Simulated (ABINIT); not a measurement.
# Selenium (P3_121, 3 atoms a cell): Bethe-Salpeter spectra with ABINIT, part 2 of 3

Wanted: excitons and ε₂ of Selenium (P3_121, 3 atoms a cell), with cost.

ABINIT 10.8.3; PBE and many-body steps on it, plane waves. Known limits of the many-body steps: not at the basis limit; no spin-orbit coupling; coarse k mesh; bindings not settled in the k mesh.

So far. Step 5 (Excitons): The lowest state lies at 1.723 eV, 0.188 eV under the direct gap. Step 6 (Triplet (no exchange term)): The lowest triplet lies at 1.612 eV; without spin-orbit coupling triplets are dark, so no spectrum is read.

**7. Beyond Tamm-Dancoff**

Level of this step: Bethe-Salpeter equation on PBE with a scissors shift, plane waves, norm-conserving pseudopotentials (ABINIT).

The input, run.abi:

```
acell 3*1.0 Angstrom
rprim 
  4.366199999998 0.000000000000 0.000000000000
  -2.183099999999 3.781240118002 0.000000000000
  0.000000000000 0.000000000000 4.953600000000
ntypat 1
znucl 34
natom 3
typat 1 1 1
xred 
  0.225400000000 0.000000000000 0.333333333333
  0.000000000000 0.225400000000 0.666666666667
  0.774600000000 0.774600000000 -0.000000000000
pp_dirpath "pseudos"
pseudos "Se.upf"
ecut 48
ngkpt 3 3 2
nshiftk 1
shiftk 0 0 0
kptopt 1
chksymbreak 0
istwfk *1
occopt 1
irdwfk 1
optdriver 99
bs_calctype 1
mbpt_sciss 0.650 eV
bs_loband 33
nband 39
bs_exchange_term 1
bs_coulomb_term 11
bs_coupling 1
bs_algorithm 1
bs_freq_mesh 0 6 0.05 eV
zcut 0.15 eV
ecuteps 4
ecutwfn 24
inclvkb 2
irdscr 1
indata_prefix "in"
outdata_prefix "out"
tmpdata_prefix "tmp"
```

On the command line:

```
$ OMP_NUM_THREADS=1 mpirun -n 4 abinit run.abi > log
```

Numbers of over 12 decimals in the logs are rounded to 6 here.

Log:

```text
.Version 10.8.3 of ABINIT. v10.8.2 released Aug 2026.

 Symmetries : space group P3_1 2 1 (#152); Bravais hP (primitive hexag.)
[... echo of the input left out ...]
== DATASET  1 ==================================================================
-   mpi_nproc: 4, omp_nthreads: 1 (-1 if OMP is not activated)

--- !DatasetInfo
iteration_state: {dtset: 1, }
dimensions: {natom: 3, nkpt: 6, mband: 39, nsppol: 1, nspinor: 1, nspden: 1, mpw: 3126, }
cutoff_energies: {ecut:  24.0, pawecutdg:  -1.0, }
electrons: {nelect:   7.20000000E+01, charge:   0.00000000E+00, occopt:   1.00000000E+00, tsmear:   1.00000000E-02, }

 Exciton: Calculation of dielectric properties by solving the Bethe-Salpeter equation
 in frequency domain and reciprocal space on a transitions basis set.
 Based on a program developed by L. Reining, V. Olevano, F. Sottile,
 S. Albrecht, and G. Onida. Incorporated in ABINIT by M. Giantomassi.

.Using double precision arithmetic ; gwpc =  8

[... cell and pseudopotentials left out ...]
--------------------------------------------------------------------------------

 ==== K-mesh for the wavefunctions ====
 Number of points in the irreducible wedge :     6
[... list of points left out ...]
 Together with  6 symmetry operations and time-reversal symmetry
 yields    18 points in the full Brillouin Zone.

 ==== Q-mesh for the screening function ====
 Number of points in the irreducible wedge :     6
[... list of points left out ...]
 Together with  6 symmetry operations and time-reversal symmetry
 yields    18 points in the full Brillouin Zone.

 vcoul_init : cutoff-mode = AUXILIARY_FUNCTION
 q-points for optical limit:   1
     1)      0.000010    0.000020    0.000030
 setmesh: FFT mesh size selected  =    24x   24x   30
[...]
q = (  0.000000  1.137243  0.000000) [r.l.u.]
 q = (  0.000000  0.000000  1.489841) [r.l.u.]
 q = (  1.313175 -0.656588  0.000000) [r.l.u.]
 q = (  0.000000  1.137243  0.000000) [r.l.u.]
 q = (  0.000000  0.000000  1.489841) [r.l.u.]
 Number of electrons calculated from density =   71.3297; Expected =   72.0000
 average of density, n =  0.129245
 r_s =    1.2270
 omega_plasma =   34.6787 [eV]

. Writing resonant excitonic Hamiltonian on file out_BSR; file size=   0.00 [Gb].
. Writing coupling excitonic Hamiltonian on file out_BSC; file size=   0.00 [Gb].
. Direct diagonalization of the full excitonic Hamiltonian, Matrix size= 432
. Using LAPACK sequential version to solve FHv = ev with H positive definite.
 First excitonic eigenvalue:    1.72 [eV].
 Last  excitonic eigenvalue:    8.43 [eV].

 GW  direct gap       1.91  0.00 [eV]
 EXC direct gap       1.72  0.00 [eV]
 EXC binding energy   0.19  0.00 [eV]

 Excitonic eigenvalues up to the GW energy gap [eV]
217 (  1.72  0.00)
218 (  1.72  0.00)
219 (  1.74  0.00)
220 (  1.74  0.00)

 Macroscopic dielectric function:
 omega [eV] <KS_RPA_nlf>  <GW_RPA_nlf>  <BSE>
   0.0000  15.6886   0.0000  12.1703   0.0000  12.6844   0.0000
   0.0500  15.6996   0.0686  12.1743   0.0241  12.6895   0.0314
   0.1000  15.7324   0.1382  12.1861   0.0483  12.7049   0.0631
[...]
0.4000  16.4390   0.6445  12.4303   0.2055  13.0247   0.2727
   0.4500  16.6579   0.7597  12.5022   0.2354  13.1197   0.3138

 Writing KS-RPA macroscopic dielectric function without local fields to file: out_RPA_NLF_MDF
 Writing GW-RPA macroscopic dielectric function without local fields to file: out_GW_NLF_MDF
 Writing EXC Macroscopic dielectric function to file: out_EXC_MDF

== END DATASET(S) ==============================================================
================================================================================

 -outvars: echo values of variables after computation  --------
           etotal      0.0000000000E+00
            nband          39
             nkpt           6
          spgroup         152
 [... the other variables as echoed above ...]

 Calculation completed.
```

Run time: 5.3 s. Hardware: 4 MPI ranks of Arm Neoverse V2, shared host; peak memory 0.55 GiB.

This step gave:

| Quantity | Value |
| --- | --- |
| direct gap of the transition levels | 1.911 eV |
| transitions in the window | 216 |
| lowest state | 1.72 eV |
| binding of the lowest state below the direct gap | 0.1910 eV |
| Coulomb term of one mesh cell | 0.2289 eV |

The binding is 0.83 times the screened Coulomb term of one mesh cell (0.23 eV), so it is not shown settled.

The lowest state lies at 1.720 eV, 0.191 eV under the direct gap.

**8. Model screening**

Edit run.abi of step 7 so:

```diff
@@ -27,9 +27,9 @@
 mbpt_sciss 0.650 eV
-bs_loband 33
-nband 39
+bs_loband 31
+nband 40
 bs_exchange_term 1
-bs_coulomb_term 11
-bs_coupling 1
-bs_algorithm 1
-bs_freq_mesh 0 6 0.05 eV
+bs_coulomb_term 21
+bs_coupling 0
+bs_algorithm 2
+bs_freq_mesh 0 8 0.05 eV
 zcut 0.15 eV
@@ -38,3 +38,6 @@
 inclvkb 2
-irdscr 1
+mdf_epsinf 15.71
+irdden 1
+bs_haydock_niter 300
+bs_haydock_tol -0.02 0
 indata_prefix "in"
```

Log:

```text
.Version 10.8.3 of ABINIT. v10.8.2 released Aug 2026.

 Symmetries : space group P3_1 2 1 (#152); Bravais hP (primitive hexag.)
[... echo of the input left out ...]
== DATASET  1 ==================================================================
-   mpi_nproc: 4, omp_nthreads: 1 (-1 if OMP is not activated)

--- !DatasetInfo
iteration_state: {dtset: 1, }
dimensions: {natom: 3, nkpt: 6, mband: 40, nsppol: 1, nspinor: 1, nspden: 1, mpw: 3126, }
cutoff_energies: {ecut:  24.0, pawecutdg:  -1.0, }
[...]
0.0500  16.9552   0.0690  13.3204   0.0244  13.8018   0.0311
   0.1000  16.9883   0.1391  13.3324   0.0489  13.8170   0.0625
[...]
0.4000  17.6991   0.6480  13.5798   0.2081  14.1335   0.2696
   0.4500  17.9192   0.7636  13.6526   0.2383  14.2275   0.3101

== END DATASET(S) ==============================================================
================================================================================

 -outvars: echo values of variables after computation  --------
           etotal      0.0000000000E+00
            nband          40
             nkpt           6
          spgroup         152
 [... the other variables as echoed above ...]

 Calculation completed.
```

Wall time 9.1 s (4 MPI ranks); peak memory 0.55 GiB.

Numbers from this step:

```
direct gap of the transition levels : 1.911 eV
transitions in the window           : 432
Coulomb term of one mesh cell       : 0.2289 eV
```

The ε₂ has structure finer than the step of the table below, so its rows give means over 0.25 eV, whole bins alone (the curve runs from 0 to 7.95 eV). Peaks (eV: height): BSE 1.750: 22.9, 2.450: 19.3, 3.400: 28.7; no electron-hole interaction 1.900: 23.5, 2.700: 17.9, 3.600: 30.3, 6.400: 7.16; Kohn-Sham, no shift 1.250: 23.4, 2.050: 17.8, 2.950: 30.3, 5.750: 7.15.

Mean over the three Cartesian directions of q; broadening 0.15 eV; transition window only. Limits: finite bands, cutoff and mesh; no spin-orbit coupling; coarse k mesh; exciton not shown settled in the k mesh. ε₂ against photon energy; means over each step:

| photon energy (eV) | BSE | no electron-hole interaction | Kohn-Sham, no shift |
| --- | --- | --- | --- |
| 0.25 | 0.162 | 0.126 | 0.374 |
| 0.50 | 0.358 | 0.273 | 0.922 |
| 0.75 | 0.646 | 0.472 | 2.14 |
| 1.00 | 1.18 | 0.796 | 6.91 |
| 1.25 | 2.52 | 1.45 | 19.3 |
| 1.50 | 8.29 | 3.36 | 9.11 |
| 1.75 | 19.1 | 12.3 | 6.89 |
| 2.00 | 8.34 | 17.2 | 15.1 |
| 2.25 | 9.06 | 6.68 | 12.1 |
| 2.50 | 16.9 | 9.74 | 9.47 |
| 2.75 | 11.7 | 15.2 | 18.5 |
| 3.00 | 9.78 | 10.8 | 28.3 |
| 3.25 | 21.3 | 10.8 | 16.2 |
| 3.50 | 24.5 | 25.1 | 13.9 |
| 3.75 | 12.8 | 24.3 | 11.7 |
| 4.00 | 11.6 | 14.0 | 7.65 |
| 4.25 | 9.30 | 13.7 | 7.08 |
| 4.50 | 6.64 | 9.64 | 6.03 |
| 4.75 | 6.16 | 7.38 | 4.00 |
| 5.00 | 4.83 | 6.47 | 2.86 |
| 5.25 | 2.86 | 5.63 | 2.54 |
| 5.50 | 2.05 | 3.12 | 3.95 |
| 5.75 | 1.80 | 2.85 | 6.76 |
| 6.00 | 2.96 | 2.70 | 6.57 |
| 6.25 | 4.48 | 5.28 | 4.47 |
| 6.50 | 4.54 | 6.99 | 5.90 |
| 6.75 | 3.34 | 5.73 | 5.17 |
| 7.00 | 4.37 | 4.72 | 4.10 |
| 7.25 | 3.93 | 6.04 | 3.52 |
| 7.50 | 2.95 | 4.69 | 3.44 |
| 7.75 | 2.87 | 3.68 | 3.26 |

**9. Empty states on the mesh, 3×3×4 mesh, 51 bands**

This step: DFT, PBE, plane waves, norm-conserving pseudopotentials.

The input, run.abi:

```
acell 3*1.0 Angstrom
rprim 
  4.366199999998 0.000000000000 0.000000000000
  -2.183099999999 3.781240118002 0.000000000000
  0.000000000000 0.000000000000 4.953600000000
ntypat 1
znucl 34
natom 3
typat 1 1 1
xred 
  0.225400000000 0.000000000000 0.333333333333
  0.000000000000 0.225400000000 0.666666666667
  0.774600000000 0.774600000000 -0.000000000000
pp_dirpath "pseudos"
pseudos "Se.upf"
ecut 48
ngkpt 3 3 4
nshiftk 1
shiftk 0.11 0.21 0.31
kptopt 3
chksymbreak 0
iscf -2
irdden 1
istwfk *1
nband 51
nbdbuf 4
tolwfr 1e-09
nstep 60
prtvol 0
indata_prefix "in"
outdata_prefix "out"
tmpdata_prefix "tmp"
```

Log:

```text
.Version 10.8.3 of ABINIT. v10.8.2 released Aug 2026.

 Symmetries : space group P3_1 2 1 (#152); Bravais hP (primitive hexag.)
[... echo of the input left out ...]
== DATASET  1 ==================================================================
-   mpi_nproc: 4, omp_nthreads: 1 (-1 if OMP is not activated)

--- !DatasetInfo
iteration_state: {dtset: 1, }
dimensions: {natom: 3, nkpt: 36, mband: 51, nsppol: 1, nspinor: 1, nspden: 1, mpw: 8787, }
cutoff_energies: {ecut:  48.0, pawecutdg:  -1.0, }
[...]
0.02736    0.08270    0.09161    0.13839    0.22272    0.22516    0.23886    0.38698
   0.39502    0.41399    0.45518    0.46690    0.49558    0.50726    0.56399    0.61165
   0.63771    0.72100    0.80873
 prteigrs : prtvol=0 or 1, do not print more k-points.

== END DATASET(S) ==============================================================
================================================================================

 -outvars: echo values of variables after computation  --------
            nband          51
             nkpt          36
          spgroup         152
 [... the other variables as echoed above ...]

 Calculation completed.
```

Run time: 70 s. Hardware: 4 MPI ranks; peak memory 0.55 GiB; 4.7 min of CPU time.

Numbers from this step:

* gap: 1.383 eV
* k of the valence top: 0.37, 0.07, -0.4225
* k of the conduction bottom: 0.0367, 0.07, -0.4225
* least direct gap: 1.568 eV
* k points computed: 36
* lowest point of the top converged band, above the valence top: 11.12 eV

On this mesh the gap is 1.383 eV.

**10. Denser, shifted k mesh (3×3×4)**

This step: Bethe-Salpeter equation on PBE with a scissors shift, plane waves, norm-conserving pseudopotentials.

Edit run.abi of step 9 so:

```diff
@@ -21,10 +21,23 @@
 chksymbreak 0
-iscf -2
+istwfk *1
+occopt 1
+irdwfk 1
+optdriver 99
+bs_calctype 1
+mbpt_sciss 0.650 eV
+bs_loband 31
+nband 40
+bs_exchange_term 1
+bs_coulomb_term 21
+bs_coupling 0
+bs_algorithm 2
+bs_freq_mesh 0 8 0.05 eV
+zcut 0.15 eV
+ecuteps 3
+ecutwfn 24
+inclvkb 2
+mdf_epsinf 15.71
 irdden 1
-istwfk *1
-nband 51
-nbdbuf 4
-tolwfr 1e-09
-nstep 60
-prtvol 0
+bs_haydock_niter 300
+bs_haydock_tol -0.02 0
 indata_prefix "in"
```

Log:

```text
.Version 10.8.3 of ABINIT. v10.8.2 released Aug 2026.

 Symmetries : space group P3_1 2 1 (#152); Bravais hP (primitive hexag.)
[... echo of the input left out ...]
== DATASET  1 ==================================================================
-   mpi_nproc: 4, omp_nthreads: 1 (-1 if OMP is not activated)

--- !DatasetInfo
iteration_state: {dtset: 1, }
dimensions: {natom: 3, nkpt: 36, mband: 40, nsppol: 1, nspinor: 1, nspden: 1, mpw: 3113, }
cutoff_energies: {ecut:  24.0, pawecutdg:  -1.0, }
[...]
0.0500  11.2005   0.0203   9.4062   0.0098   9.4638   0.0113
   0.1000  11.2105   0.0407   9.4111   0.0197   9.4694   0.0227
[...]
0.4000  11.4163   0.1737   9.5103   0.0815   9.5836   0.0943
   0.4500  11.4769   0.1992   9.5390   0.0926   9.6168   0.1072

== END DATASET(S) ==============================================================
================================================================================

 -outvars: echo values of variables after computation  --------
           etotal      0.0000000000E+00
            nband          40
             nkpt          36
          spgroup         152
 [... the other variables as echoed above ...]

 Calculation completed.
```

It took 31 s on 4 MPI ranks; peak memory 1.9 GiB; 2.1 min of CPU time.

Numbers from this step:

| Quantity | Value |
| --- | --- |
| direct gap of the transition levels | 2.217 eV |
| transitions in the window | 864 |
| Coulomb term of one mesh cell | 0.1817 eV |

Mean over the three Cartesian directions of q; broadening 0.15 eV; transition window only. Limits: finite bands, cutoff and mesh; no spin-orbit coupling; coarse k mesh; exciton not shown settled in the k mesh. ε₂ against photon energy; read off at these points:

| photon energy (eV) | BSE | no electron-hole interaction | Kohn-Sham, no shift |
| --- | --- | --- | --- |
| 0.000 | 0 | 0 | 0 |
| 0.250 | 0.0582 | 0.0504 | 0.106 |
| 0.500 | 0.122 | 0.105 | 0.230 |
| 0.750 | 0.200 | 0.170 | 0.404 |
| 1.000 | 0.304 | 0.253 | 0.707 |
| 1.250 | 0.463 | 0.373 | 1.46 |
| 1.500 | 0.751 | 0.569 | 4.71 |
| 1.750 | 1.47 | 0.971 | 6.51 |
| 2.000 | 4.52 | 2.24 | 7.12 |
| 2.250 | 6.76 | 6.64 | 7.28 |
| 2.500 | 7.40 | 6.47 | 11.6 |
| 2.750 | 8.19 | 7.26 | 20.4 |
| 3.000 | 13.2 | 8.30 | 18.5 |
| 3.250 | 21.6 | 16.0 | 16.6 |
| 3.400 | 19.1 | 20.4 | 14.5 |
| 3.500 | 18.0 | 19.9 | 13.0 |
| 3.750 | 14.8 | 17.7 | 11.4 |
| 4.000 | 11.3 | 15.3 | 9.74 |
| 4.250 | 9.43 | 12.6 | 7.69 |
| 4.500 | 7.72 | 10.4 | 5.46 |
| 4.750 | 5.98 | 8.85 | 4.96 |
| 5.000 | 4.27 | 6.65 | 4.31 |
| 5.250 | 3.76 | 5.08 | 4.32 |
| 5.500 | 3.23 | 4.82 | 4.19 |
| 5.750 | 3.25 | 4.20 | 4.06 |
| 6.000 | 3.25 | 4.41 | 4.49 |
| 6.250 | 2.79 | 3.94 | 4.84 |
| 6.500 | 3.06 | 4.18 | 4.89 |
| 6.750 | 3.14 | 4.66 | 4.79 |
| 7.000 | 3.44 | 4.99 | 4.78 |
| 7.250 | 3.74 | 4.69 | 4.98 |
| 7.500 | 3.44 | 4.65 | 4.00 |
| 7.750 | 3.45 | 4.98 | 3.54 |

**11. Empty states on the mesh, 6×6×4 mesh, 51 bands**

This step: DFT, PBE, plane waves, norm-conserving pseudopotentials.

The input, run.abi:

```
acell 3*1.0 Angstrom
rprim 
  4.366199999998 0.000000000000 0.000000000000
  -2.183099999999 3.781240118002 0.000000000000
  0.000000000000 0.000000000000 4.953600000000
ntypat 1
znucl 34
natom 3
typat 1 1 1
xred 
  0.225400000000 0.000000000000 0.333333333333
  0.000000000000 0.225400000000 0.666666666667
  0.774600000000 0.774600000000 -0.000000000000
pp_dirpath "pseudos"
pseudos "Se.upf"
ecut 48
ngkpt 6 6 4
nshiftk 1
shiftk 0.11 0.21 0.31
kptopt 3
chksymbreak 0
iscf -2
irdden 1
istwfk *1
nband 51
nbdbuf 4
tolwfr 1e-09
nstep 60
prtvol 0
indata_prefix "in"
outdata_prefix "out"
tmpdata_prefix "tmp"
```

Log:

```text
.Version 10.8.3 of ABINIT. v10.8.2 released Aug 2026.

 Symmetries : space group P3_1 2 1 (#152); Bravais hP (primitive hexag.)
[... echo of the input left out ...]
== DATASET  1 ==================================================================
-   mpi_nproc: 4, omp_nthreads: 1 (-1 if OMP is not activated)

--- !DatasetInfo
iteration_state: {dtset: 1, }
dimensions: {natom: 3, nkpt: 144, mband: 51, nsppol: 1, nspinor: 1, nspden: 1, mpw: 8787, }
cutoff_energies: {ecut:  48.0, pawecutdg:  -1.0, }
[...]
0.02470    0.08217    0.08697    0.14004    0.22377    0.22558    0.23599    0.38874
   0.39630    0.40776    0.45249    0.46259    0.49549    0.50012    0.55486    0.59941
   0.63353    0.72279    0.83274
 prteigrs : prtvol=0 or 1, do not print more k-points.

== END DATASET(S) ==============================================================
================================================================================

 -outvars: echo values of variables after computation  --------
            nband          51
             nkpt         144
          spgroup         152
 [... the other variables as echoed above ...]

 Calculation completed.
```

The job ended after 4.7 min (4 MPI ranks; peak memory 1.3 GiB).

Numbers from this step:

| Item | Value |
| --- | --- |
| gap | 1.294 eV |
| k of the valence top | 0.0183, -0.465, -0.4225 |
| k of the conduction bottom | 0.0183, 0.035, -0.4225 |
| least direct gap | 1.438 eV |
| k points computed | 144 |
| lowest point of the top converged band, above the valence top | 10.86 eV |

On this mesh the gap is 1.294 eV.

**12. Denser, shifted k mesh (6×6×4)**

This step: Bethe-Salpeter equation on PBE with a scissors shift, plane waves, norm-conserving pseudopotentials.

Edit run.abi of step 11 so:

```diff
@@ -21,10 +21,23 @@
 chksymbreak 0
-iscf -2
+istwfk *1
+occopt 1
+irdwfk 1
+optdriver 99
+bs_calctype 1
+mbpt_sciss 0.650 eV
+bs_loband 31
+nband 40
+bs_exchange_term 1
+bs_coulomb_term 21
+bs_coupling 0
+bs_algorithm 2
+bs_freq_mesh 0 8 0.05 eV
+zcut 0.15 eV
+ecuteps 3
+ecutwfn 24
+inclvkb 2
+mdf_epsinf 15.71
 irdden 1
-istwfk *1
-nband 51
-nbdbuf 4
-tolwfr 1e-09
-nstep 60
-prtvol 0
+bs_haydock_niter 300
+bs_haydock_tol -0.02 0
 indata_prefix "in"
```

Log:

```text
.Version 10.8.3 of ABINIT. v10.8.2 released Aug 2026.

 Symmetries : space group P3_1 2 1 (#152); Bravais hP (primitive hexag.)
[... echo of the input left out ...]
== DATASET  1 ==================================================================
-   mpi_nproc: 4, omp_nthreads: 1 (-1 if OMP is not activated)

--- !DatasetInfo
iteration_state: {dtset: 1, }
dimensions: {natom: 3, nkpt: 144, mband: 40, nsppol: 1, nspinor: 1, nspden: 1, mpw: 3117, }
cutoff_energies: {ecut:  24.0, pawecutdg:  -1.0, }
[...]
0.0500  11.2797   0.0209   9.4613   0.0100   9.5433   0.0116
   0.1000  11.2900   0.0420   9.4662   0.0201   9.5490   0.0233
[...]
0.4000  11.5023   0.1797   9.5674   0.0832   9.6662   0.0968
   0.4500  11.5650   0.2063   9.5967   0.0945   9.7003   0.1102

== END DATASET(S) ==============================================================
================================================================================

 -outvars: echo values of variables after computation  --------
           etotal      0.0000000000E+00
            nband          40
             nkpt         144
          spgroup         152
 [... the other variables as echoed above ...]

 Calculation completed.
```

Wall time 5.7 min (4 MPI ranks); peak memory 7 GiB; 23 min of CPU time.

This step gave:

* direct gap of the transition levels: 2.087 eV
* transitions in the window: 3456
* Coulomb term of one mesh cell: 0.1144 eV

(Continued in part 3 of 3.)

[Paths, hosts, dates, memory and timing lines, banners, echoed tables and standing remarks are left out of the program output.]

[Logs are printed without paths, hosts, clocks, repeated set-up lines and the standing remarks that a program may print on its own settings, such as how far it seeks lower states.]

[Runs of the session that timed out or met a known fault of the program may be left out.]

[Hosts, paths, dates, database ids (printed as entryN), source tags and the programs' standing remarks are cut or masked in the printed files.]

[G0W0 gaps are taken among the corrected bands and points alone; a level outside them can change the order at an edge.]

[Where the unnamed code stands beside ABINIT at settings called matched, ABINIT's density can come from a denser mesh and the files from another edition; pairs whose starting gaps differed by over 0.03 eV were left out, so agreement reads better than it is.]
